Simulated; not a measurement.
# NaC: band edges against volume, part 2 of 4

Wanted: the band edges of NaC over a range of volumes.

DFT PBE, scalar-relativistic, plane waves, PAW.

So far, gap on the ground-state mesh (eV): step 2 (tight relaxation) 3.50.

## 4. Band mesh and path, V/V0 1.06

Transport needs the bands over the whole zone. They are solved at fixed density on 12×12×12 points, with empty bands.

input.yaml

```yaml
crystal:
  lattice:
    - [-2.1427870149, 2.7512356212, 3.2460725283]
    - [2.1427870149, -2.7512356212, 3.2460725283]
    - [2.1427870149, 2.7512356212, -3.2460725283]
  atoms:
    - { symbol: Na, position: [0.754690253, 0.754690253, 0.0] }
    - { symbol: Na, position: [0.245309747, 0.245309747, 0.0] }
    - { symbol: C, position: [0.6148540352, 0.0, 0.6148540352] }
    - { symbol: C, position: [0.3851459648, 0.0, 0.3851459648] }
kpoints:
  mp_grid: { grid: [8, 8, 8] }
  band_path:
    path:
      - [[0.0, 0.0, 0.0], [0.5, 0.5, -0.5], [0.35893855, 0.64106145, -0.35893855]]
      - [[-0.35893855, 0.35893855, 0.35893855], [0.0, 0.0, 0.0], [0.42958876, -0.42958876, 0.42958876]]
      - [[0.57041124, 0.42958876, -0.42958876], [0.5, 0.5, -0.5]]
      - [[0.0, 0.0, 0.0], [0.0, 0.5, 0.0], [0.25, 0.25, 0.25], [0.5, 0.0, 0.0], [0.0, 0.0, 0.0], [0.0, 0.0, 0.5], [0.25, 0.25, 0.25]]
    npoints: 8
hamiltonian:
  xc: pbe
scf:
  occupations: { method: gaussian, width: 0.01 }
  n_extra_bands: 10
output:
  eigenvalues: true
  boltztrap: { nscf_kmesh: [12, 12, 12] }
checkpoint:
  read: start.run
  write: ck
  compress: false
  write_wavefunctions: false
  write_every: 100000
```

Launch:

```console
> dft run input.yaml --threads 4 --pin off --max-ram 8192MiB --backend cpu --events-out ev --progress --plain --runs-dir out
```

Numbers of over 12 decimals in the logs are rounded to 6 here.

Log:

```text
Warning: checkpoint.read: basis.xc_grid differs: saved 2, current 1 (points along each axis for each point of the dense box; where the key is left out runs that use forces, runs that use the stress, dielectric runs by a finite field, finite-displacement phonons, runs of phonons.displacement_patterns under a GGA or a meta-GGA, phonons by method: dfpt, dielectric runs by the response, runs on support functions, runs on [...]
[...]
Crystal: 4 atoms, lattice volume = 76.546 Å³
Basis set: ecut = 420 eV, 1461 PW (Γ)
Bands: 23, of which v1, the nominal top of the filled ones, is band 13 counted from 1 (12 counted from 0)
Symmetry: 8 space group operations
[...]
k-points: 95 of 512
[...]
SCF iter   2: F=-3473.811426 eV  HF=-3473.811426 eV  |F-HF|=6.99e-9  |Δ(HF+E_count)|=   5.74e-9  Δρ=2.45e-6  dr2=1.74e-9  ethr=4.55e-11  ⟨swp⟩=4.8  Hψ=6227  notcnv=0
SCF 1 converged in 2 iterations: F = -3473.811426 eV  dr2 = 1.74e-9
[...]
NSCF: frozen V_eff on 92 k-points
[...]
SCF converged after 2 iterations
Free energy (F): -3473.811426 eV
[...]
Internal energy: -3473.811426 eV  (E = F + TS)
E sigma→0 (E₀):  -3473.811426 eV
Fermi energy:    2.766900 eV
[...]
--- Band table (eV; the first three rows and the last of 95) ---
  k-point 0: bands = [... 9 lower, -1.6317, -0.4750, 0.2615, 0.3299, 5.4216, 6.4226, 6.8054, 9.8385, ... 6 higher]
  k-point 1: bands = [... 9 lower, -1.7594, -0.3633, 0.2130, 0.3585, 5.4980, 6.2787, 6.7400, 9.7825, ... 6 higher]
  k-point 2: bands = [... 9 lower, -1.9625, -0.3254, 0.1038, 0.5684, 5.5055, 5.6515, 7.1917, 9.9848, ... 6 higher]
  k-point 94: bands = [... 9 lower, -2.0956, -0.7352, 0.1033, 0.5934, 6.7059, 7.6677, 7.6763, 7.6904, ... 6 higher]
```

The job ended after 5.9 s (4 threads of Intel Xeon Platinum 8259CL at 2.50GHz (Skylake/Cascade Lake), shared host; peak memory 0.53 GiB).

Numbers from this step:

* free energy: -3473.8114 eV

Electronic bands along the path, in eV, zero at the Fermi level of the run; v1 is the highest filled band, c1 the lowest empty one:

```
     point     v4     v3     v2     v1    c1    c2    c3    c4
         Γ  -4.40  -3.24  -2.50  -2.44  2.65  3.66  4.04  7.07
   halfway  -4.64  -3.52  -2.55  -2.15  3.53  4.11  4.43  5.35
         X  -4.86  -3.50  -2.66  -2.17  3.94  4.90  4.91  4.92
   halfway  -4.82  -3.43  -2.82  -2.16  3.91  4.43  4.79  5.27
        F2  -4.71  -3.25  -3.16  -2.14  3.69  3.85  4.46  5.69
jump to Σ0  -4.71  -3.25  -3.16  -2.14  3.69  3.85  4.46  5.69
   halfway  -4.42  -3.53  -2.68  -2.29  3.09  3.23  3.83  6.38
         Γ  -4.40  -3.24  -2.50  -2.44  2.65  3.66  4.04  7.07
   halfway  -5.02  -2.89  -2.50  -2.11  2.96  3.43  4.00  5.49
        Y0  -4.91  -3.45  -2.65  -2.09  3.87  4.46  4.76  4.82
jump to U0  -4.91  -3.45  -2.65  -2.09  3.87  4.46  4.76  4.82
   halfway  -4.88  -3.49  -2.66  -2.15  3.92  4.76  4.86  4.89
         X  -4.86  -3.50  -2.66  -2.17  3.94  4.90  4.91  4.92
 jump to Γ  -4.40  -3.24  -2.50  -2.44  2.65  3.66  4.04  7.07
   halfway  -4.45  -3.48  -2.57  -2.35  2.83  3.82  3.96  6.68
         R  -4.50  -3.62  -2.63  -2.38  2.48  4.36  4.59  5.48
   halfway  -4.68  -3.51  -2.73  -2.06  2.25  3.58  5.57  5.88
         W  -4.84  -3.34  -2.87  -1.77  2.06  3.24  5.53  6.35
   halfway  -4.99  -3.00  -2.85  -1.87  2.69  2.97  5.11  6.50
         S  -5.12  -2.85  -2.52  -2.07  2.71  4.00  4.10  5.73
   halfway  -4.83  -2.92  -2.48  -2.36  2.77  3.84  4.03  6.05
         Γ  -4.40  -3.24  -2.50  -2.44  2.65  3.66  4.04  7.07
   halfway  -4.73  -3.09  -2.66  -2.20  2.74  2.88  4.42  7.22
         T  -4.90  -3.23  -2.80  -1.80  1.77  3.00  5.83  6.80
   halfway  -4.87  -3.29  -2.84  -1.78  1.91  3.12  5.68  6.60
         W  -4.84  -3.34  -2.87  -1.77  2.06  3.24  5.53  6.35
```

The electronic bands as a text plot (rows in eV, shown from -5.1 to 5.7 only; labels by their first letter):

```
    5.5 |   +    +++         +         ++++++++             +  ++
    5.0 |    + ++             ++ ++      +     +
    4.6 |   +++ +++             ++     ++       +         ++
    4.1 |+++++++++ +     ++++++++ +  +++ +       +++++++++
    3.7 |++ +    ++++++++++++  +++ +++    +         +++++
    3.2 |  +       ++ ++     ++            ++++ +        +    +++
    2.8 |++          + +++++++     ++++        +++++++++++++++
    2.3 |                              +++++ ++            +
    1.9 |                                   +               +++++
    1.4 |
    1.0 |
    0.5 |
    0.1 |
   -0.4 |
   -0.8 |
   -1.3 |
   -1.7 |                     **           *****            *****
   -2.2 | ***************    *  ***********     *****   ****
   -2.6 |********    ***********************  ******************
   -3.1 |*       ****    *** ***            ***    **************
   -3.5 | ******** ******       **************                  *
   -4.0 |
   -4.4 |****      *********       *******           *****
   -4.9 |    ******         *******       ***********     *******
         Γ     X F|Σ      Γ     YX|Γ    R   W    S     Γ     T  W
```

On this path the gap is indirect, 3.54 eV, with the valence top at W and the conduction bottom at T. The least direct gap is 3.57 eV.

## 5. Effective masses, V/V0 1.06

The curvature is taken from levels at small steps around each extremum, in 13 directions and at two step lengths.

input.yaml, the sections that differ from step 4:

```yaml
kpoints:
  mp_grid: { grid: [8, 8, 8] }
output:
  eigenvalues: true
  eigenstates:
    kpoints:
      - [0.0, 0.0, -0.5]
      - [-0.002728281, 0.002728281, -0.497271719]
      - [0.003502982, -0.003502982, -0.496497018]
      - [0.004133028, 0.004133028, -0.504133028]
      - [0.000547796, -0.000547796, -0.495593832]
      - [-0.004406168, 0.004406168, -0.500547796]
      - [0.000993306, 0.004851678, -0.500993306]
      - [-0.004851678, -0.000993306, -0.495148322]
      [... 204 more points cut here ...]
# crystal, hamiltonian, scf, checkpoint: as in step 4
```

Log:

```text
[...]
Crystal: 4 atoms, lattice volume = 76.546 Å³
Basis set: ecut = 420 eV, 1461 PW (Γ)
Bands: 23, of which v1, the nominal top of the filled ones, is band 13 counted from 1 (12 counted from 0)
Symmetry: 8 space group operations
[...]
k-points: 95 of 512
[...]
SCF iter   2: F=-3473.811426 eV  HF=-3473.811426 eV  |F-HF|=6.99e-9  |Δ(HF+E_count)|=   5.74e-9  Δρ=2.45e-6  dr2=1.74e-9  ethr=4.55e-11  ⟨swp⟩=4.8  Hψ=6227  notcnv=0
SCF 1 converged in 2 iterations: F = -3473.811426 eV  dr2 = 1.74e-9
[...]
SCF converged after 2 iterations
Free energy (F): -3473.811426 eV
[...]
Internal energy: -3473.811426 eV  (E = F + TS)
E sigma→0 (E₀):  -3473.811426 eV
Fermi energy:    2.766900 eV
[...]
--- Band table (eV; the first three rows and the last of 95) ---
  k-point 0: bands = [... 9 lower, -1.6317, -0.4750, 0.2615, 0.3299, 5.4216, 6.4226, 6.8054, 9.8385, ... 6 higher]
  k-point 1: bands = [... 9 lower, -1.7594, -0.3633, 0.2130, 0.3585, 5.4980, 6.2787, 6.7400, 9.7825, ... 6 higher]
  k-point 2: bands = [... 9 lower, -1.9625, -0.3254, 0.1038, 0.5684, 5.5055, 5.6515, 7.1917, 9.9848, ... 6 higher]
  k-point 94: bands = [... 9 lower, -2.0956, -0.7352, 0.1033, 0.5934, 6.7059, 7.6677, 7.6763, 7.6904, ... 6 higher]
```

Elapsed: 4.3 s, on 4 threads; peak memory 0.49 GiB.

This step gave:

```yaml
gap: 3.541 eV
least_direct_gap_at_the_extrema: 3.572 eV
```

Principal masses from central differences at 0.008 and 0.03 1/Å; none where several bands meet, where no mass tensor could be fitted or where the gap at the point is too small for a parabola. Band extrema:

```
      band  point    k1    k2    k3  valleys in the zone  degeneracy  E - E_VBM (eV)  direct gap there (eV)  m1 (m_e)  m2 (m_e)  m3 (m_e)  DOS mass of one valley (m_e)  conductivity mass (m_e)  non-parabolicity (1/eV)
conduction      T     0     0  -0.5                    2           1           3.541                  3.572     0.733     0.762      1.35                         0.909                    0.877                        -
conduction      Γ     0     0     0                    1           1           4.425                  5.092     0.919      1.75      7.14                          2.26                     1.67                        -
conduction      S     0  -0.5  -0.5                    2           1           4.479                   4.78     0.734      1.52      4.76                          1.75                     1.35                        -
   valence      W  0.25  0.25  0.25                    2           1               0                  3.834     0.894      5.23      14.9                          4.12                     2.18                        -
```

Cartesian directions of the cell. Directional masses, by row:

```
      band  point  branch from the edge  offset from the edge (eV)  m along 100 (m_e)  m along 010 (m_e)  m along 001 (m_e)  m along 110 (m_e)  m along 101 (m_e)  m along 011 (m_e)  m along 111 (m_e)
conduction      T                     1                          0              0.763              0.734               1.34              0.745              0.973               0.95              0.874
conduction      Γ                     1                          0               1.74               7.01              0.918               2.82               1.21               1.63               1.67
conduction      S                     1                          0               1.52               1.06               1.56               1.25               1.54              0.746              0.901
   valence      W                     1                          0               5.34              0.889               15.3               1.53                7.4                1.7               2.18
```

The band alignment (eV, zero at the valence-band maximum):

```
              energy (eV)
conduction T         3.54
conduction Γ         4.42
conduction S         4.48
   valence W         0.00
```

At V/V0 = 1.06 the gap is 3.54 eV, from W to T.

## 6. Another volume, V/V0 1.03

The next volume of the series.

The cell differs from the one that the last finished run ended in (a 4.764 → 4.724 Å, b 4.764 → 4.724 Å, c 4.764 → 4.724 Å, α 126.5 → 127.0°, β 109.5 → 109.0°).

input.yaml

```yaml
crystal:
  lattice:
    - [-2.1078485468, 2.7423508729, 3.2168732357]
    - [2.1078485468, -2.7423508729, 3.2168732357]
    - [2.1078485468, 2.7423508729, -3.2168732357]
  atoms:
    - { symbol: Na, position: [0.7551456371, 0.7551456371, 0.0] }
    - { symbol: Na, position: [0.2448543629, 0.2448543629, 0.0] }
    - { symbol: C, position: [0.6161670948, 0.0, 0.6161670948] }
    - { symbol: C, position: [0.3838329052, 0.0, 0.3838329052] }
kpoints:
  mp_grid: { grid: [8, 8, 8] }
hamiltonian:
  xc: pbe
scf:
  occupations: { method: gaussian, width: 0.02 }
output:
  forces: true
  stress: true
  eigenvalues: true
relax:
  adjacent_minimum: "off"
  f_tol: 0.001
  max_steps: 60
  cell: { stress_tol: 0.02, fix: [volume] }
```

Log:

```text
[...]
Crystal: 4 atoms, lattice volume = 74.380 Å³
Basis set: ecut = 420 eV, 1449 PW (Γ), exchange–correlation on 64×64×64 points (8 copies of the dense FFT grid, shifted against one another)
Bands: 17, of which v1, the nominal top of the filled ones, is band 13 counted from 1 (12 counted from 0)
Symmetry: 8 space group operations
[...]
k-points: 95 of 512
[...]
--- Relaxed structure (5 steps of the walk, 5 accepted, 1 SCFs on fresh bases) ---
[...]
cell:  # Å, volume = 74.3800 Å³
    - [-2.115272, 2.733605, 3.215840]
    - [2.115272, -2.733605, 3.215840]
    - [2.115272, 2.733605, -3.215840]
  atoms:
    - { symbol: Na, position: [0.754872, 0.754872, 0] }
    - { symbol: Na, position: [0.245128, 0.245128, 0] }
    - { symbol: C, position: [0.615499, 0, 0.615499] }
    - { symbol: C, position: [0.384501, 0, 0.384501] }
[key lines of the parts left out:]
SCF converged after 6 iterations
Free energy (F): -3473.827130 eV
Fermi energy:    2.912892 eV
P = ⅓ Tr σ = -0.8005 GPa (-8.005 kbar)
```

Wall time 12 s (4 threads); peak memory 0.5 GiB; 41 s of CPU time.

Relaxation path:

```
step  energy less that of the first step (eV)  largest force component (eV/Å)  pressure (GPa)  volume (Å³)
   1                                   0.0000                          0.8192           -1.51        74.38
   2                                  -0.0047                          0.1407           -0.92        74.38
   3                                  -0.0049                          0.0155           -0.80        74.38
   4                                  -0.0049                          0.0063           -0.80        74.38
   5                                  -0.0049                          0.0001           -0.80        74.38
  6*                                  -0.0049                          0.0002           -0.80        74.38
```

Relaxation steps marked * repeat the geometry before them on a plane-wave basis chosen anew for their cell, so energy and pressure can jump there.

The run keeps the 8 symmetry operations that it works with, so distortions that break them were not tested.

```
conventional cell, symmetrised  before  after  change
                         a (Å)   4.216  4.231  +0.4 %
                         b (Å)   5.485  5.467  -0.3 %
                         c (Å)   6.434  6.432  -0.0 %
              volume (Å³/atom)   18.60  18.60  -0.0 %
```

The relaxed structure:

```xyz
4
Lattice="-2.1153 2.7336 3.2158 2.1153 -2.7336 3.2158 2.1153 2.7336 -3.2158" Properties=species:S:1:pos:R:3 pbc="T T T"
Na    0.0000    0.0000    4.8551
Na    0.0000    0.0000    1.5766
C     0.0000    3.3651    0.0000
C     0.0000    2.1021    0.0000
```

The relaxation ends with a largest force component of 1.9e-4 eV/Å.

## 7. Band mesh and path, V/V0 1.03

input.yaml

```yaml
crystal:
  lattice:
    - [-2.1152715459, 2.7336050939, 3.2158402595]
    - [2.1152715459, -2.7336050939, 3.2158402595]
    - [2.1152715459, 2.7336050939, -3.2158402595]
  atoms:
    - { symbol: Na, position: [0.7548719697, 0.7548719697, 0.0] }
    - { symbol: Na, position: [0.2451280303, 0.2451280303, 0.0] }
    - { symbol: C, position: [0.6154994939, 0.0, 0.6154994939] }
    - { symbol: C, position: [0.3845005061, 0.0, 0.3845005061] }
kpoints:
  mp_grid: { grid: [8, 8, 8] }
  band_path:
    path:
      - [[0.0, 0.0, 0.0], [0.5, 0.5, -0.5], [0.35816415, 0.64183585, -0.35816415]]
      - [[-0.35816415, 0.35816415, 0.35816415], [0.0, 0.0, 0.0], [0.43064362, -0.43064362, 0.43064362]]
      - [[0.56935638, 0.43064362, -0.43064362], [0.5, 0.5, -0.5]]
      - [[0.0, 0.0, 0.0], [0.0, 0.5, 0.0], [0.25, 0.25, 0.25], [0.5, 0.0, 0.0], [0.0, 0.0, 0.0], [0.0, 0.0, 0.5], [0.25, 0.25, 0.25]]
    npoints: 8
hamiltonian:
  xc: pbe
scf:
  occupations: { method: gaussian, width: 0.01 }
  n_extra_bands: 10
output:
  eigenvalues: true
  boltztrap: { nscf_kmesh: [12, 12, 12] }
checkpoint:
  read: start.run
  write: ck
  compress: false
  write_wavefunctions: false
  write_every: 100000
```

Log:

```text
[...]
Crystal: 4 atoms, lattice volume = 74.380 Å³
Basis set: ecut = 420 eV, 1437 PW (Γ)
Bands: 23, of which v1, the nominal top of the filled ones, is band 13 counted from 1 (12 counted from 0)
Symmetry: 8 space group operations
[...]
k-points: 95 of 512
[...]
--- Band table (eV; the first three rows and the last of 95) ---
  k-point 0: bands = [... 9 lower, -1.4872, -0.3549, 0.4010, 0.4823, 5.5639, 6.7174, 6.9752, 10.1274, ... 6 higher]
  k-point 1: bands = [... 9 lower, -1.6213, -0.2371, 0.3513, 0.5092, 5.6452, 6.4992, 6.9739, 10.0769, ... 6 higher]
  k-point 2: bands = [... 9 lower, -1.8313, -0.1971, 0.2391, 0.7188, 5.6733, 5.8101, 7.4640, 10.2981, ... 6 higher]
  k-point 94: bands = [... 9 lower, -1.9726, -0.6302, 0.2533, 0.7338, 6.9166, 7.8544, 7.8620, 7.9932, ... 6 higher]
[key lines of the parts left out:]
SCF converged after 2 iterations
Free energy (F): -3473.826953 eV
Fermi energy:    2.912835 eV
```

Wall time 6.9 s (4 threads); peak memory 0.53 GiB; 26 s of CPU time.

The electronic bands at the labelled points (eV, zero at the Fermi level of the run; v1 is the highest filled band, c1 the lowest empty one):

```
     point     v4     v3     v2     v1    c1    c2    c3    c4
         Γ  -4.40  -3.27  -2.51  -2.43  2.65  3.81  4.06  7.21
   halfway  -4.66  -3.56  -2.55  -2.15  3.55  4.27  4.46  5.45
         X  -4.88  -3.54  -2.66  -2.18  4.00  4.94  4.95  5.08
   halfway  -4.84  -3.47  -2.83  -2.16  3.98  4.46  4.83  5.44
        F2  -4.72  -3.28  -3.19  -2.14  3.70  3.91  4.49  5.88
jump to Σ0  -4.72  -3.28  -3.19  -2.14  3.70  3.91  4.49  5.88
   halfway  -4.42  -3.57  -2.69  -2.29  3.08  3.23  3.94  6.56
         Γ  -4.40  -3.27  -2.51  -2.43  2.65  3.81  4.06  7.21
   halfway  -5.05  -2.91  -2.50  -2.10  2.99  3.55  4.04  5.63
        Y0  -4.94  -3.50  -2.65  -2.10  3.94  4.53  4.80  4.98
jump to U0  -4.94  -3.50  -2.65  -2.10  3.94  4.53  4.80  4.98
   halfway  -4.90  -3.53  -2.66  -2.16  3.99  4.81  4.90  5.05
         X  -4.88  -3.54  -2.66  -2.18  4.00  4.94  4.95  5.08
 jump to Γ  -4.40  -3.27  -2.51  -2.43  2.65  3.81  4.06  7.21
   halfway  -4.45  -3.52  -2.58  -2.34  2.83  3.83  4.10  6.86
         R  -4.50  -3.66  -2.64  -2.38  2.47  4.47  4.62  5.64
   halfway  -4.69  -3.54  -2.74  -2.06  2.24  3.62  5.74  5.98
         W  -4.85  -3.38  -2.89  -1.76  2.06  3.28  5.72  6.48
   halfway  -5.01  -3.02  -2.87  -1.86  2.71  3.02  5.25  6.68
         S  -5.15  -2.86  -2.52  -2.07  2.76  4.04  4.22  5.87
   halfway  -4.85  -2.93  -2.48  -2.36  2.79  3.98  4.06  6.18
         Γ  -4.40  -3.27  -2.51  -2.43  2.65  3.81  4.06  7.21
   halfway  -4.74  -3.11  -2.67  -2.19  2.76  2.90  4.55  7.38
         T  -4.92  -3.25  -2.82  -1.79  1.76  3.03  6.05  6.89
   halfway  -4.88  -3.31  -2.85  -1.78  1.91  3.15  5.89  6.71
         W  -4.85  -3.38  -2.89  -1.76  2.06  3.28  5.72  6.48
```

The electronic bands as a text plot (rows in eV, shown from -5.2 to 5.9 only; labels by their first letter):

```
    5.7 |   +    +++         +         +++++++   ++         +  ++
    5.2 |    + ++             ++ ++      +    ++
    4.7 |    ++++++             +++    ++       +         ++
    4.3 |++++++  + +      +   ++     ++++        ++++++ ++
    3.8 |++  + +++++++++++++++ ++++++++  ++      +++++++
    3.4 |  ++      + +++     ++            +++  +       ++     ++
    2.9 |++         ++++++  ++     ++++       ++++++++  +++++++
    2.4 |                 ++           ++++   +       ++   +
    2.0 |                                  +++              +++++
    1.5 |
    1.1 |
    0.6 |
    0.1 |
   -0.3 |
   -0.8 |
   -1.2 |
   -1.7 |                     **           *****            *****
   -2.2 | **************     *  *** *******     *****    ***
   -2.6 |********    ***********************    ***************
   -3.1 |        ****    *** ***            *********************
   -3.5 |****************       **************                 **
   -4.0 |
   -4.5 |****      *********       ********          *****
   -4.9 |    ******         *******        **********     *******
         Γ     X F|Σ      Γ     YX|Γ    R   W    S     Γ     T  W
```

The path shows an indirect gap of 3.52 eV (valence top at W, conduction bottom at T). The least direct gap is 3.55 eV.

[end of part 2 of 4]

[Launcher and loader lines and one remark on files are left out of these logs.]

[Logs are printed without paths, hosts, clocks, repeated set-up lines and the standing remarks that a program may print on its own settings, such as how far it seeks lower states.]

[Hosts, paths, dates, database ids (printed as entryN), source tags and the programs' standing remarks are cut or masked in the printed files.]
